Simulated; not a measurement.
# Be2C (Fm-3m): V_Be-P_C, q = 0, part 3 of 3

Aim: the structure, spin and electronic states of V_Be-P_C in Be2C (Fm-3m) with charge 0. The model is a cell of 81 host atoms with 1 site emptied and P put on another atom's site.

Plane-wave PAW DFT, PBE, LDA and PBEsol; relaxation and single points of a defect supercell.

So far: Set-up; Relaxing the atoms, PBE; Single point on the relaxed structure.

### Step 4. Single point, LDA

Level of this step: plane-wave PAW DFT, LDA; single point of a neutral defect supercell on the structure relaxed with PBE.

LDA on the same structure is run to see how far the result rests on the functional, though not on the errors that semilocal functionals share; the sampling changes too, to the zone centre alone, so differences hold both changes.

The sampling is now the zone centre alone.

File q0_M1.lda/input.yaml:

```yaml
crystal:
  checkpoint: "../q0_M1.relax.run"
  host: checkpoint
basis:
  ecutwfc: 420
  xc_grid: 2
hamiltonian:
  xc: lda
kpoints:
  mp_grid: { grid: [1, 1, 1] }
magnetization:
  spin_polarized: true
  initial_magnetization: 1
  spin_locking: { lock_magnetization: hard }
scf:
  occupations: { method: fermi_dirac, width: 0.01 }
  max_iter: 60
output:
  forces: true
  eigenvalues: true
  charged_corrections:
    epsilon: 6.98
    static_epsilon: 14.93
    defect_position: [0.375, 0.541667, 0.375]
checkpoint:
  write: "../q0_M1.lda.run"
  compress: false
  write_wavefunctions: false
  write_every: 100000
```

Started as:

```
> dft run input.yaml --threads 2 --pin off --max-ram 3768MiB --backend cpu --events-out ev --progress --plain --runs-dir out
```

Numbers of over 12 decimals in the logs are rounded to 6 here.

The log of the run:

```text
[...]
Crystal: 80 atoms, lattice volume = 547.374 Å³
Basis set: ecut = 420 eV, 10777 PW (Γ), exchange–correlation on 128×128×128 points (8 copies of the dense FFT grid, shifted against one another)
Bands: 188, of which v1, the nominal top of the filled ones, is band 108 counted from 1 (107 counted from 0)
Symmetry: 1 space group operations
[...]
k-points: 1
[...]
Starting moments: Σ|m| = 1 μB on 80 of 80 sites
[...]
SCF iter   1: F=—  HF=-11755.725609 eV  |F-HF|=—  |Δ(HF+E_count)|=         —  Δρ=5.52e-2 (↑5.52e-2 ↓5.34e-2)  dr2=8.43e1  dr2_m=2.32e-2  M=1.000 μB ∫|m|=1.001 μB  β_m=0.30  ethr=3.10e-3  ⟨swp⟩=7.0  Hψ=2002  notcnv=0  defer=97
[...]
--- Forces (eV/Å), atoms counted from 1 ---
  atom   1  Be     0.01375231     0.00644567     0.02166284
  atom   2  Be     0.00097926     0.00320900     0.00255201
  [... 7 atoms left out ...]
  atom  10  Be    -0.00721485    -0.00783525    -0.00208541
  [... 2 atoms left out ...]
  atom  13  Be    -0.00416349     0.00577106    -0.00440425
  [... 9 atoms left out ...]
  atom  23  Be     0.00704177    -0.00032916    -0.01421714
  [... 13 atoms left out ...]
  atom  37  Be    -0.00736527     0.00218977     0.00766680
  [... 3 atoms left out ...]
  atom  41  C     -0.05165715    -0.07792711    -0.05371142
  [... 2 atoms left out ...]
  atom  44  C      0.08174678     0.05927571    -0.05925029
  [... 1 atom left out ...]
  atom  46  Be    -0.00734682    -0.00278862     0.00317112
  [... 2 atoms left out ...]
  atom  49  Be     0.00785993     0.01459122     0.00008326
  atom  50  P      0.05302745    -0.04908085     0.04785474
  [... 17 atoms left out ...]
  atom  68  C     -0.05188475     0.05306418     0.07720535
  [... 12 atoms left out ...]
  max |Σ_I F_I| component: 6.35e-6 eV/Å
--- Band table (eV) ---
[...]
[key lines of the parts left out:]
SCF converged after 10 iterations
Magnetization: 1.0000 μB (108.0000 up, 107.0000 down)
Free energy (F): -11729.960802 eV
Fermi energy:    9.625599 (↑ 10.687132, ↓ 9.625039) eV
```

It took 19 s on 2 threads of Arm Neoverse V1, shared host; peak memory 0.9 GiB; 37 s of CPU time.

Under LDA at the zone centre alone the largest force component on this structure is 0.08 eV/Å. Filled and empty levels lie 0.06 eV apart, against 0.08 eV under PBE at the same k-points.

The largest moments in the atoms' spheres: C44 0.05, C30 0.04, P50 0.03, C53 0.03, C27 0.03, C39 0.03 μB.

### Step 5. Single point on the relaxed structure, PBEsol

PBEsol on the same structure is run to see how far the result rests on the functional, though not on the errors that semilocal functionals share.

q0_M1.pbesol/input.yaml, as its differences from q0_M1.lda/input.yaml of step 4:

```diff
@@ -7,3 +7,3 @@
 hamiltonian:
-  xc: lda
+  xc: pbesol
 kpoints:
@@ -25,3 +25,4 @@
 checkpoint:
-  write: "../q0_M1.lda.run"
+  read: "../q0_M1.relax.run"
+  write: "../q0_M1.pbesol.run"
   compress: false
```

The log of the run:

```text
[...]
Warning: checkpoint.read: hamiltonian.xc differs: saved pbe, current pbesol; the SCF iterates under this deck's functional from the saved state
[...]
Crystal: 80 atoms, lattice volume = 547.374 Å³
Basis set: ecut = 420 eV, 10777 PW (Γ), exchange–correlation on 128×128×128 points (8 copies of the dense FFT grid, shifted against one another)
Bands: 188, of which v1, the nominal top of the filled ones, is band 108 counted from 1 (107 counted from 0)
Symmetry: 1 space group operations
[...]
k-points: 1
[...]
SCF iter   7: F=-11949.203909 eV  HF=-11949.203909 eV  |F-HF|=2.07e-9  |Δ(HF+E_count)|=   1.54e-7  Δρ=1.05e-6 (↑9.99e-7 ↓1.05e-6)  dr2=2.13e-8  dr2_m=1.81e-10  M=1.000 μB ∫|m|=1.152 μB  ethr=4.65e-11  ⟨swp⟩=19.5  Hψ=1920  notcnv=0
SCF 1 converged in 7 iterations: F = -11949.203909 eV  dr2 = 2.13e-8
[...]
SCF converged after 7 iterations
[...]
--- Forces (eV/Å), atoms counted from 1 ---
  atom   1  Be    -0.01147041    -0.01521350    -0.00130630
  atom   2  Be     0.00054966     0.00378069    -0.00033276
  [... 7 atoms left out ...]
  atom  10  Be     0.00204416    -0.01125202     0.00829250
  [... 2 atoms left out ...]
  atom  13  Be     0.00020360    -0.00439814     0.00581966
  [... 9 atoms left out ...]
  atom  23  Be    -0.00351216     0.01082061    -0.00095184
  [... 13 atoms left out ...]
  atom  37  Be     0.00187114    -0.00818613     0.01111030
  [... 3 atoms left out ...]
  atom  41  C     -0.00349548    -0.02339941    -0.00522941
  [... 2 atoms left out ...]
  atom  44  C      0.02853039     0.00915334    -0.00913939
  [... 1 atom left out ...]
  atom  46  Be     0.00618469     0.00897263    -0.00855491
  [... 2 atoms left out ...]
  atom  49  Be    -0.00266570     0.00135008    -0.01107410
  atom  50  P     -0.01087758     0.01434900    -0.01560993
  [... 17 atoms left out ...]
  atom  68  C     -0.00371705     0.00454881     0.02263748
  [... 12 atoms left out ...]
  max |Σ_I F_I| component: 1.44e-5 eV/Å
--- Band table (eV) ---
[...]
[key lines of the parts left out:]
Magnetization: 1.0000 μB (108.0000 up, 107.0000 down)
Free energy (F): -11949.203909 eV
Fermi energy:    9.811863 (↑ 10.822250, ↓ 9.811407) eV
```

Elapsed: 14 s, on 2 threads; peak memory 0.95 GiB; 28 s of CPU time.

Under PBEsol at the zone centre alone the largest force component on this structure is 0.03 eV/Å. Filled and empty levels lie 0.07 eV apart, against 0.08 eV under PBE at the same k-points.

The largest moments in the atoms' spheres: C44 0.05, C30 0.04, P50 0.03, C53 0.03, C27 0.03, C39 0.03 μB.

From the caveats of place-levels on the PBE run of this state at a 2×2×2 shifted mesh, each cut to its opening words:

- charge 0 (1 μB): a band-filling correction moves a carrier to the host's band edge, which changes its energy by -0.072 eV
- charge 0 (1 μB): its sublattices stand up to 0.0063 Å off the host's, which by the two runs' forces adds about +0.01 eV to its energy against the host's, and moves the band [...]
- charge 0 (1 μB): its moments are held at its close (magnetization.spin_locking), by a field of 0.130 eV a Bohr magneton, and its energy and levels are of the state that this [...]

Against step 4 (now PBEsol), the absolute moment goes from 1.11 to 1.15 μB.

### Step 6. What came out

* charge: 0
* total moment: 1.00 μB, locked in the input
* energy gained in the first finished relaxation of this state as set up: 4.28 eV, from the randomly displaced start
* largest displacement from the ideal sites (PBE): 0.20 Å
* atoms nearest to the centre (PBE): P 0.81, Be 1.93, Be 1.94, Be 1.95, C 2.47, Be 2.48, C 2.48, Be 2.48, C 2.49, Be 2.49 Å
* states at the filling edge: filled in part
* largest moment in an atom's sphere: 0.04 μB on C44
* largest moment in an atom's sphere: 0.05 μB on C44
* largest moment in an atom's sphere: 0.05 μB on C44

At charge 0 the cell relaxes by 4.28 eV from its start (a figure that depends in part on that start) in its first finished relaxation; after the last one (PBE) atoms stand up to 0.20 Å from the ideal sites. place-levels (PBE) holds charge 0 at 1 μB, and puts (+1/0) at 0.00 eV (with band filling) and (0/−1) at 0.00 eV (with band filling) above the valence top, with a gap of 1.17 eV. The energy fell by 4.278 eV from the randomly displaced start; against the sites as typed, Be13 ends farthest off, by 0.20 Å, once the mean shift is taken out. Under PBE at a 2×2×2 shifted mesh the largest force component on this structure is 0.37 eV/Å, so it isn't at rest in these settings. Under PBE at a 2×2×2 shifted mesh, some levels at the filling edge are filled in part, under a smearing of 0.01 eV. Under PBE at a 2×2×2 shifted mesh, the place-levels run that reads this state adds a band-filling term of -0.07 eV, which it does where it finds carriers beyond a band edge of the host. Under PBE the spin or a carrier reads as spread out; as far as it is, those hyperfine couplings shrink as the cell grows and aren't those of a centre alone. What this leaves open: PBE makes the gap too small and tends to spread out bound carriers; force components of up to 0.37 eV/Å remain in a run at the final settings.

[Logs are printed without paths, hosts, clocks, repeated set-up lines and the standing remarks that a program may print on its own settings, such as how far it seeks lower states.]

[Hosts, paths, dates, database ids (printed as entryN), source tags and the programs' standing remarks are cut or masked in the printed files.]

[A defect's name tells the site on which it was built; relaxed atoms can leave that site.]

[For some hosts the program warned that the k-mesh of the response run may be too coarse for force constants and the static dielectric constant; such warnings are not shown here.]
